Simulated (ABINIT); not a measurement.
# Quasiparticle gap of GeS (Pnma) in ABINIT, part 2 of 3

How does a plane-wave GW calculation on GeS (Pnma) run from the first input to the gap?

ABINIT 10.8.3; PBE and many-body steps on it, plane waves. Known limits of the many-body steps: not at the basis limit; no spin-orbit coupling; coarse k mesh.

So far. Step 2 (Ground state): The gap is direct, at Γ.

## (3) Bands along the symmetry lines

Level of this step: DFT, PBE, plane waves, norm-conserving pseudopotentials (ABINIT).

The cheap functional maps the bands first; the places of the edges decide which points the dearer methods must see.

run.abi

```
acell 3*1.0 Angstrom
rprim 
  10.481000000000 0.000000000000 0.000000000000
  0.000000000000 3.646000000000 0.000000000000
  0.000000000000 0.000000000000 4.299000000000
ntypat 2
znucl 32 16
natom 8
typat 1 1 1 1 2 2 2 2
xred 
  0.122100000000 0.250000000000 0.127700000000
  0.377900000000 0.750000000000 0.627700000000
  0.622100000000 0.250000000000 0.372300000000
  0.877900000000 0.750000000000 0.872300000000
  0.849500000000 0.250000000000 0.502300000000
  0.650500000000 0.750000000000 0.002300000000
  0.349500000000 0.250000000000 0.997700000000
  0.150500000000 0.750000000000 0.497700000000
pp_dirpath "pseudos"
pseudos "Ge.upf, S.upf"
ecut 56
iscf -2
irdden 1
kptopt 0
nkpt 40
kpt 
  0.00000000 0.00000000 0.00000000
  0.16666667 0.00000000 0.00000000
  0.33333333 0.00000000 0.00000000
  0.50000000 0.00000000 0.00000000
  0.50000000 0.16666667 0.00000000
  0.50000000 0.33333333 0.00000000
  0.50000000 0.50000000 0.00000000
  0.33333333 0.50000000 0.00000000
  0.16666667 0.50000000 0.00000000
  0.00000000 0.50000000 0.00000000
  0.00000000 0.33333333 0.00000000
  0.00000000 0.16666667 0.00000000
  0.00000000 0.00000000 0.00000000
  0.00000000 0.00000000 0.16666667
  0.00000000 0.00000000 0.33333333
  0.00000000 0.00000000 0.50000000
  0.16666667 0.00000000 0.50000000
  0.33333333 0.00000000 0.50000000
  0.50000000 0.00000000 0.50000000
  0.50000000 0.16666667 0.50000000
  0.50000000 0.33333333 0.50000000
  0.50000000 0.50000000 0.50000000
  0.33333333 0.50000000 0.50000000
  0.16666667 0.50000000 0.50000000
  0.00000000 0.50000000 0.50000000
  0.00000000 0.33333333 0.50000000
  0.00000000 0.16666667 0.50000000
  0.00000000 0.00000000 0.50000000
  0.50000000 0.00000000 0.00000000
  0.50000000 0.00000000 0.16666667
  0.50000000 0.00000000 0.33333333
  0.50000000 0.00000000 0.50000000
  0.00000000 0.50000000 0.00000000
  0.00000000 0.50000000 0.16666667
  0.00000000 0.50000000 0.33333333
  0.00000000 0.50000000 0.50000000
  0.50000000 0.50000000 0.00000000
  0.50000000 0.50000000 0.16666667
  0.50000000 0.50000000 0.33333333
  0.50000000 0.50000000 0.50000000
istwfk *1
nband 69
nbdbuf 8
tolwfr 1e-07
nstep 50
prtwf 0
prtvol 0
indata_prefix "in"
outdata_prefix "out"
tmpdata_prefix "tmp"
```

On the command line:

```console
$ OMP_NUM_THREADS=1 mpirun -n 4 abinit run.abi > log
```

Numbers of over 12 decimals in the logs are rounded to 6 here.

What it wrote:

```text
.Version 10.8.3 of ABINIT. v10.8.2 released Aug 2026.

 Symmetries : space group Pn m a (# 62); Bravais oP (primitive ortho.)
[... echo of the input left out ...]
== DATASET  1 ==================================================================
-   mpi_nproc: 4, omp_nthreads: 1 (-1 if OMP is not activated)

--- !DatasetInfo
iteration_state: {dtset: 1, }
dimensions: {natom: 8, nkpt: 40, mband: 69, nsppol: 1, nspinor: 1, nspden: 1, mpw: 22250, }
cutoff_energies: {ecut:  56.0, pawecutdg:  -1.0, }
electrons: {nelect:   1.12000000E+02, charge:   0.00000000E+00, occopt:   1.00000000E+00, tsmear:   1.00000000E-02, }

 Real(R)+Recip(G) space primitive vectors, cartesian coordinates (Bohr,Bohr^-1):
 R(1)= 19.8062195  0.0000000  0.0000000  G(1)=  0.0504892  0.0000000  0.0000000
 R(2)=  0.0000000  6.8899415  0.0000000  G(2)=  0.0000000  0.1451391  0.0000000
 R(3)=  0.0000000  0.0000000  8.1239326  G(3)=  0.0000000  0.0000000  0.1230931
 Unit cell volume ucvol=  1.1086218E+03 bohr^3
 Angles (23,13,12)=  9.00000000E+01  9.00000000E+01  9.00000000E+01 degrees

 getcut: wavevector=  0.0000  0.0000  0.0000  ngfft= 135  48  60
         ecut(hartree)=     56.000   => boxcut(ratio)=   2.00837

--- Pseudopotential description ------------------------------------------------
- Ge Generated using ONCVPSP code by D. R. Hamann
- 32.00000  22.00000  171031                  znucl, zion, pspdat
12 -101130 2 -1 1560                          pspcod,pspxc,lmax,lloc,mmax
     nproj     2     2     2
  pspatm : epsatm=   22.66992952
         --- l  ekb(1:nproj) -->
             0    4.432229   -1.788817
             1   -6.573700   -1.731423
             2  -11.325254   -4.034754
 pspatm: atomic psp has been read  and splines computed

- S Generated using ONCVPSP code by D. R. Hamann
- 16.00000   6.00000  220131                  znucl, zion, pspdat
12 -101130 2 -1 1148                          pspcod,pspxc,lmax,lloc,mmax
     nproj     2     2     2
  pspatm : epsatm=    9.04179067
         --- l  ekb(1:nproj) -->
[...]
pspatm: atomic psp has been read  and splines computed

--------------------------------------------------------------------------------

================================================================================
 prteigrs : about to open file out_EIG
 Non-SCF case, kpt    1 (  0.00000  0.00000  0.00000), residuals and eigenvalues=
  4.27E-08  3.25E-08  9.38E-08  3.59E-08  3.72E-08  3.97E-08  3.78E-08  3.71E-08
  2.81E-08  2.27E-08  2.60E-08  2.62E-08  2.79E-08  4.71E-08  4.64E-08  3.10E-08
  3.74E-08  7.74E-08  2.68E-08  6.49E-08  5.79E-08  6.92E-08  4.93E-08  5.52E-08
[...]
1.39E-05  6.24E-05  2.35E-04  3.31E-04  2.46E-04
 -5.8106E+00 -5.8106E+00 -5.8106E+00 -5.8106E+00 -3.8685E+00 -3.8685E+00
 -3.8685E+00 -3.8685E+00 -3.8682E+00 -3.8682E+00 -3.8682E+00 -3.8682E+00
 -3.8666E+00 -3.8666E+00 -3.8666E+00 -3.8666E+00 -6.9847E-01 -6.9836E-01
[...]
3.7864E-01  3.7864E-01  3.7864E-01  3.7864E-01  4.6000E-01  4.6007E-01
[...]
--- !ResultsGS
iteration_state: {dtset: 1, }
comment   : Summary of ground state results
lattice_vectors:
- [ 19.8062195,   0.0000000,   0.0000000, ]
- [  0.0000000,   6.8899415,   0.0000000, ]
- [  0.0000000,   0.0000000,   8.1239326, ]
lattice_lengths: [  19.80622,    6.88994,    8.12393, ]
lattice_angles: [ 90.000,  90.000,  90.000, ] # degrees, (23, 13, 12)
lattice_volume:   1.1086218E+03
convergence: {deltae:  0.000E+00, res2:  0.000E+00, residm:  9.983E-08, diffor:  0.000E+00, }
etotal    :  -1.16267184E+03
entropy   :   0.00000000E+00
fermie    :   1.99302832E-01
cartesian_stress_tensor: null
pressure_GPa: null
xred      :
- [  1.2210E-01,   2.5000E-01,   1.2770E-01, Ge]
- [  3.7790E-01,   7.5000E-01,   6.2770E-01, Ge]
- [  6.2210E-01,   2.5000E-01,   3.7230E-01, Ge]
- [  8.7790E-01,   7.5000E-01,   8.7230E-01, Ge]
- [  8.4950E-01,   2.5000E-01,   5.0230E-01,  S]
- [  6.5050E-01,   7.5000E-01,   2.3000E-03,  S]
- [  3.4950E-01,   2.5000E-01,   9.9770E-01,  S]
- [  1.5050E-01,   7.5000E-01,   4.9770E-01,  S]
cartesian_forces: null
force_length_stats: {min: null, max: null, mean: null, }

 Integrated electronic density in atomic spheres:
 ------------------------------------------------
 Atom  Sphere_radius  Integrated_density
[...]
================================================================================

 ----iterations are completed or convergence reached----

 Mean square residual over all n,k,spin=   50.058E-09; max=  99.827E-09
 reduced coordinates (array xred) for    8 atoms
[...]
0.349500000000      0.250000000000      0.997700000000
       0.150500000000      0.750000000000      0.497700000000

 cartesian coordinates (angstrom) at end:
    1      1.279730     0.911500     0.548982
    2      3.960770     2.734500     2.698482
    3      6.520230     0.911500     1.600518
[...]
7      3.663110     0.911500     4.289112
    8      1.577390     2.734500     2.139612
 length scales=  1.889726125908  1.889726125908  1.889726125908 bohr
              =  1.000000000000  1.000000000000  1.000000000000 angstroms
 prteigrs : about to open file out_EIG
 Eigenvalues (hartree) for nkpt=  40  k points:
 kpt#   1, nband= 69, wtk=  1.00000, kpt=  0.0000  0.0000  0.0000 (reduced coord)
[...]
kpt#   2, nband= 69, wtk=  1.00000, kpt=  0.1667  0.0000  0.0000 (reduced coord)
[...]
kpt#   3, nband= 69, wtk=  1.00000, kpt=  0.3333  0.0000  0.0000 (reduced coord)
[...]
kpt#  39, nband= 69, wtk=  1.00000, kpt=  0.5000  0.5000  0.3333 (reduced coord)
[...]
0.42116    0.42116    0.42117    0.42120    0.49275
 kpt#  40, nband= 69, wtk=  1.00000, kpt=  0.5000  0.5000  0.5000 (reduced coord)
[...]
0.04652    0.04652    0.04652    0.04652    0.14655    0.14655    0.14655    0.14655
   0.30393    0.30393    0.30393    0.30393    0.37864    0.37864    0.37864    0.37864
   0.46000    0.46007    0.46021    0.46072    0.48951

== END DATASET(S) ==============================================================
================================================================================

 -outvars: echo values of variables after computation  --------
            nband          69
             nkpt          40
          spgroup          62
 [... the other variables as echoed above ...]

 Calculation completed.
```

It took 5.2 min on 4 MPI ranks of Arm Neoverse V2, shared host; peak memory 1.4 GiB; 21 min of CPU time.

This step gave:

```yaml
gap: 1.131 eV
k_of_the_valence_top: 0, 0, 0
k_of_the_conduction_bottom: 0, 0, 0
least_direct_gap: 1.131 eV
```

The gap is 1.131 eV, as in the run before at this level.

The electronic bands at the labelled points (eV, zero at the top of the highest filled band):

```tsv
point	band 53	band 54	band 55	band 56	band 57	band 58	band 59	band 60
Γ	-1.66	-0.85	-0.84	0.00	1.13	2.58	2.79	3.06
X	-1.90	-1.90	-0.36	-0.36	2.42	2.42	2.63	2.63
S	-1.48	-1.48	-1.48	-1.48	1.84	1.84	1.84	1.84
Y	-1.45	-1.45	-1.11	-1.11	1.56	1.56	1.60	1.60
Γ	-1.66	-0.85	-0.84	0.00	1.13	2.58	2.79	3.06
Z	-0.95	-0.95	-0.18	-0.18	1.74	1.74	2.61	2.61
U	-0.73	-0.73	-0.21	-0.21	1.72	1.72	2.47	2.47
R	-1.44	-1.44	-1.44	-1.44	2.85	2.85	2.85	2.85
T	-2.17	-2.17	-1.38	-1.38	3.16	3.16	3.33	3.33
Z	-0.95	-0.95	-0.18	-0.18	1.74	1.74	2.61	2.61
jump to X	-1.90	-1.90	-0.36	-0.36	2.42	2.42	2.63	2.63
U	-0.73	-0.73	-0.21	-0.21	1.72	1.72	2.47	2.47
jump to Y	-1.45	-1.45	-1.11	-1.11	1.56	1.56	1.60	1.60
T	-2.17	-2.17	-1.38	-1.38	3.16	3.16	3.33	3.33
jump to S	-1.48	-1.48	-1.48	-1.48	1.84	1.84	1.84	1.84
R	-1.44	-1.44	-1.44	-1.44	2.85	2.85	2.85	2.85
```

## (4) Empty states on the mesh, 1×4×2 mesh, 286 bands

The sums over transitions need many empty states on a uniform mesh; this step solves for them.

run.abi

```
acell 3*1.0 Angstrom
rprim 
  10.481000000000 0.000000000000 0.000000000000
  0.000000000000 3.646000000000 0.000000000000
  0.000000000000 0.000000000000 4.299000000000
ntypat 2
znucl 32 16
natom 8
typat 1 1 1 1 2 2 2 2
xred 
  0.122100000000 0.250000000000 0.127700000000
  0.377900000000 0.750000000000 0.627700000000
  0.622100000000 0.250000000000 0.372300000000
  0.877900000000 0.750000000000 0.872300000000
  0.849500000000 0.250000000000 0.502300000000
  0.650500000000 0.750000000000 0.002300000000
  0.349500000000 0.250000000000 0.997700000000
  0.150500000000 0.750000000000 0.497700000000
pp_dirpath "pseudos"
pseudos "Ge.upf, S.upf"
ecut 56
ngkpt 1 4 2
nshiftk 1
shiftk 0 0 0
kptopt 1
chksymbreak 0
iscf -2
irdden 1
istwfk *1
nband 286
nbdbuf 26
tolwfr 1e-09
nstep 60
prtvol 0
indata_prefix "in"
outdata_prefix "out"
tmpdata_prefix "tmp"
```

What it wrote:

```text
.Version 10.8.3 of ABINIT. v10.8.2 released Aug 2026.

 Symmetries : space group Pn m a (# 62); Bravais oP (primitive ortho.)
[... echo of the input left out ...]
== DATASET  1 ==================================================================
-   mpi_nproc: 4, omp_nthreads: 1 (-1 if OMP is not activated)

--- !DatasetInfo
iteration_state: {dtset: 1, }
dimensions: {natom: 8, nkpt: 6, mband: 286, nsppol: 1, nspinor: 1, nspden: 1, mpw: 22228, }
cutoff_energies: {ecut:  56.0, pawecutdg:  -1.0, }
electrons: {nelect:   1.12000000E+02, charge:   0.00000000E+00, occopt:   1.00000000E+00, tsmear:   1.00000000E-02, }

 Real(R)+Recip(G) space primitive vectors, cartesian coordinates (Bohr,Bohr^-1):
 R(1)= 19.8062195  0.0000000  0.0000000  G(1)=  0.0504892  0.0000000  0.0000000
 R(2)=  0.0000000  6.8899415  0.0000000  G(2)=  0.0000000  0.1451391  0.0000000
 R(3)=  0.0000000  0.0000000  8.1239326  G(3)=  0.0000000  0.0000000  0.1230931
 Unit cell volume ucvol=  1.1086218E+03 bohr^3
 Angles (23,13,12)=  9.00000000E+01  9.00000000E+01  9.00000000E+01 degrees

 getcut: wavevector=  0.0000  0.0000  0.0000  ngfft= 135  48  60
         ecut(hartree)=     56.000   => boxcut(ratio)=   2.00837

--- Pseudopotential description ------------------------------------------------
- Ge Generated using ONCVPSP code by D. R. Hamann
- 32.00000  22.00000  171031                  znucl, zion, pspdat
12 -101130 2 -1 1560                          pspcod,pspxc,lmax,lloc,mmax
     nproj     2     2     2
  pspatm : epsatm=   22.66992952
         --- l  ekb(1:nproj) -->
             0    4.432229   -1.788817
             1   -6.573700   -1.731423
             2  -11.325254   -4.034754
 pspatm: atomic psp has been read  and splines computed

- S Generated using ONCVPSP code by D. R. Hamann
- 16.00000   6.00000  220131                  znucl, zion, pspdat
12 -101130 2 -1 1148                          pspcod,pspxc,lmax,lloc,mmax
     nproj     2     2     2
  pspatm : epsatm=    9.04179067
         --- l  ekb(1:nproj) -->
[...]
pspatm: atomic psp has been read  and splines computed

--------------------------------------------------------------------------------

================================================================================
 prteigrs : about to open file out_EIG
 Non-SCF case, kpt    1 (  0.00000  0.00000  0.00000), residuals and eigenvalues=
  8.05E-10  2.52E-10  4.12E-10  7.94E-10  4.29E-10  4.11E-10  6.05E-10  7.36E-10
  3.98E-10  4.48E-10  5.12E-10  3.93E-10  5.77E-10  5.47E-10  4.78E-10  4.38E-10
  2.95E-10  2.34E-10  3.83E-10  4.73E-10  3.84E-10  2.79E-10  3.21E-10  3.58E-10
[...]
8.74E-05  1.67E-04  1.86E-04  6.02E-05  3.67E-04  4.00E-04
 -5.8106E+00 -5.8106E+00 -5.8106E+00 -5.8106E+00 -3.8685E+00 -3.8685E+00
 -3.8685E+00 -3.8685E+00 -3.8682E+00 -3.8682E+00 -3.8682E+00 -3.8682E+00
[...]
2.4888E+00  2.5119E+00  2.5157E+00  2.5194E+00  2.5243E+00  2.5296E+00
  2.5364E+00  2.5459E+00  2.5487E+00  2.5523E+00
 prteigrs : prtvol=0 or 1, do not print more k-points.

--- !ResultsGS
iteration_state: {dtset: 1, }
comment   : Summary of ground state results
lattice_vectors:
- [ 19.8062195,   0.0000000,   0.0000000, ]
- [  0.0000000,   6.8899415,   0.0000000, ]
- [  0.0000000,   0.0000000,   8.1239326, ]
lattice_lengths: [  19.80622,    6.88994,    8.12393, ]
lattice_angles: [ 90.000,  90.000,  90.000, ] # degrees, (23, 13, 12)
lattice_volume:   1.1086218E+03
convergence: {deltae:  0.000E+00, res2:  0.000E+00, residm:  9.975E-10, diffor:  0.000E+00, }
etotal    :  -1.16267184E+03
entropy   :   0.00000000E+00
fermie    :   1.99302832E-01
cartesian_stress_tensor: null
pressure_GPa: null
xred      :
- [  1.2210E-01,   2.5000E-01,   1.2770E-01, Ge]
- [  3.7790E-01,   7.5000E-01,   6.2770E-01, Ge]
- [  6.2210E-01,   2.5000E-01,   3.7230E-01, Ge]
- [  8.7790E-01,   7.5000E-01,   8.7230E-01, Ge]
- [  8.4950E-01,   2.5000E-01,   5.0230E-01,  S]
- [  6.5050E-01,   7.5000E-01,   2.3000E-03,  S]
- [  3.4950E-01,   2.5000E-01,   9.9770E-01,  S]
- [  1.5050E-01,   7.5000E-01,   4.9770E-01,  S]
cartesian_forces: null
force_length_stats: {min: null, max: null, mean: null, }

 Integrated electronic density in atomic spheres:
 ------------------------------------------------
 Atom  Sphere_radius  Integrated_density
[...]
================================================================================

 ----iterations are completed or convergence reached----

 Mean square residual over all n,k,spin=   38.810E-11; max=  99.746E-11
 reduced coordinates (array xred) for    8 atoms
[...]
0.349500000000      0.250000000000      0.997700000000
       0.150500000000      0.750000000000      0.497700000000

 cartesian coordinates (angstrom) at end:
    1      1.279730     0.911500     0.548982
    2      3.960770     2.734500     2.698482
[...]
7      3.663110     0.911500     4.289112
    8      1.577390     2.734500     2.139612
 length scales=  1.889726125908  1.889726125908  1.889726125908 bohr
              =  1.000000000000  1.000000000000  1.000000000000 angstroms
 prteigrs : about to open file out_EIG
 Eigenvalues (hartree) for nkpt=   6  k points:
 kpt#   1, nband=286, wtk=  0.12500, kpt=  0.0000  0.0000  0.0000 (reduced coord)
[...]
2.40241    2.40301    2.41008    2.41212    2.43263    2.43831    2.44444    2.45382
   2.46173    2.46736    2.47464    2.47774    2.48884    2.51186    2.51572    2.51940
   2.52433    2.52964    2.53645    2.54589    2.54867    2.55233
 prteigrs : prtvol=0 or 1, do not print more k-points.

== END DATASET(S) ==============================================================
================================================================================

 -outvars: echo values of variables after computation  --------
            nband         286
             nkpt           6
          spgroup          62
 [... the other variables as echoed above ...]

 Calculation completed.
```

It took 9.3 min on 4 MPI ranks; peak memory 1.1 GiB.

This step gave:

```yaml
gap: 1.131 eV
k_of_the_valence_top: 0, 0, 0
k_of_the_conduction_bottom: 0, 0, 0
least_direct_gap: 1.131 eV
k_points_computed: 6
lowest_point_of_the_top_converged_band_above_the_valence_top: 56.6405 eV
```

On this mesh the gap is 1.131 eV.

## (5) Screening, 1×4×2 mesh, 260 bands, screening to 149.7 eV

The RPA dielectric matrix is built and inverted for each q.

This step: RPA screening on PBE, plane waves, norm-conserving pseudopotentials.

run.abi, as its differences from that of step 4:

```diff
@@ -26,10 +26,11 @@
 chksymbreak 0
-iscf -2
-irdden 1
 istwfk *1
-nband 286
-nbdbuf 26
-tolwfr 1e-09
-nstep 60
-prtvol 0
+occopt 1
+irdwfk 1
+optdriver 3
+nband 260
+ecuteps 5.5
+inclvkb 2
+awtr 1
+symchi 1
 indata_prefix "in"
```

What it wrote:

```text
.Version 10.8.3 of ABINIT. v10.8.2 released Aug 2026.

 Symmetries : space group Pn m a (# 62); Bravais oP (primitive ortho.)
[... echo of the input left out ...]
== DATASET  1 ==================================================================
-   mpi_nproc: 4, omp_nthreads: 1 (-1 if OMP is not activated)

--- !DatasetInfo
iteration_state: {dtset: 1, }
dimensions: {natom: 8, nkpt: 6, mband: 260, nsppol: 1, nspinor: 1, nspden: 1, mpw: 22228, }
cutoff_energies: {ecut:  56.0, pawecutdg:  -1.0, }
electrons: {nelect:   1.12000000E+02, charge:   0.00000000E+00, occopt:   1.00000000E+00, tsmear:   1.00000000E-02, }

 SCREENING: Calculation of the susceptibility and dielectric matrices

 Based on a program developped by R.W. Godby, V. Olevano, G. Onida, and L. Reining.
 Incorporated in ABINIT by V. Olevano, G.-M. Rignanese, and M. Torrent.
.Using double precision arithmetic ; gwpc =  8

[... cell and pseudopotentials left out ...]
--------------------------------------------------------------------------------

 ==== K-mesh for the wavefunctions ====
 Number of points in the irreducible wedge :     6
[... list of points left out ...]
 Together with  8 symmetry operations and time-reversal symmetry
 yields     8 points in the full Brillouin Zone.

 ==== Q-mesh for the screening function ====
 Number of points in the irreducible wedge :     6
[... list of points left out ...]
 Together with  8 symmetry operations and time-reversal symmetry
 yields     8 points in the full Brillouin Zone.

 setmesh: FFT mesh size selected  =    90x   32x   36
          total number of points  =       103680

 vcoul_init : cutoff-mode = AUXILIARY_FUNCTION
 q-points for optical limit:   1
     1)      0.000010    0.000020    0.000030

- screening: taking advantage of time-reversal symmetry
- Maximum band index for partially occupied states nbvw = 56
- Remaining bands to be divided among processors   nbcw = 204
- Number of bands treated by each node ~51

 Number of electrons calculated from density =  112.0000; Expected =  112.0000
 average of density, n =  0.101026
 r_s =    1.3320
 omega_plasma =   30.6601 [eV]

 calculating chi0 at frequencies [eV] :
  1    0.000000E+00    0.000000E+00
  2    0.000000E+00    3.066005E+01

--------------------------------------------------------------------------------
  q-point number  1        q = ( 0.000000, 0.000000, 0.000000) [r.l.u.]
--------------------------------------------------------------------------------
[... chi0 elements left out ...]
 For q-point:  0.000010 0.000020 0.000030
  dielectric constant =  11.8703
  dielectric constant without local fields =  13.7574

  Average fulfillment of the sum rule on Im[epsilon] for q-point    1 :     39.07  [%]
[... wings left out ...]
  q-point number  2        q = ( 0.000000, 0.250000, 0.000000) [r.l.u.]
--------------------------------------------------------------------------------
[... chi0 elements left out ...]
  Average fulfillment of the sum rule on Im[epsilon] for q-point    2 :     40.16  [%]

 [... 4 further q-points ...]
```

It took 11 min on 4 MPI ranks; peak memory 6 GiB; 44 min of CPU time.

This step gave:

```
ε∞ with local fields, on this mesh, along the program's q direction : 11.87
the same without local fields                                       : 13.76
plasma frequency                                                    : 30.66 eV
plane waves in the screening matrix                                 : 695
```

Local fields lower ε∞ by 14 %. On a Γ-centred mesh this coarse the value itself is usually too large, while a short band sum pulls it down.

[end of part 2 of 3]

[Paths, hosts, dates, memory and timing lines, banners, echoed tables and standing remarks are left out of the program output.]

[Logs are printed without paths, hosts, clocks, repeated set-up lines and the standing remarks that a program may print on its own settings, such as how far it seeks lower states.]

[Runs of the session that timed out or met a known fault of the program may be left out.]

[Hosts, paths, dates, database ids (printed as entryN), source tags and the programs' standing remarks are cut or masked in the printed files.]

[G0W0 gaps are taken among the corrected bands and points alone; a level outside them can change the order at an edge.]

[Where the unnamed code stands beside ABINIT at settings called matched, ABINIT's density can come from a denser mesh and the files from another edition; pairs whose starting gaps differed by over 0.03 eV were left out, so agreement reads better than it is.]
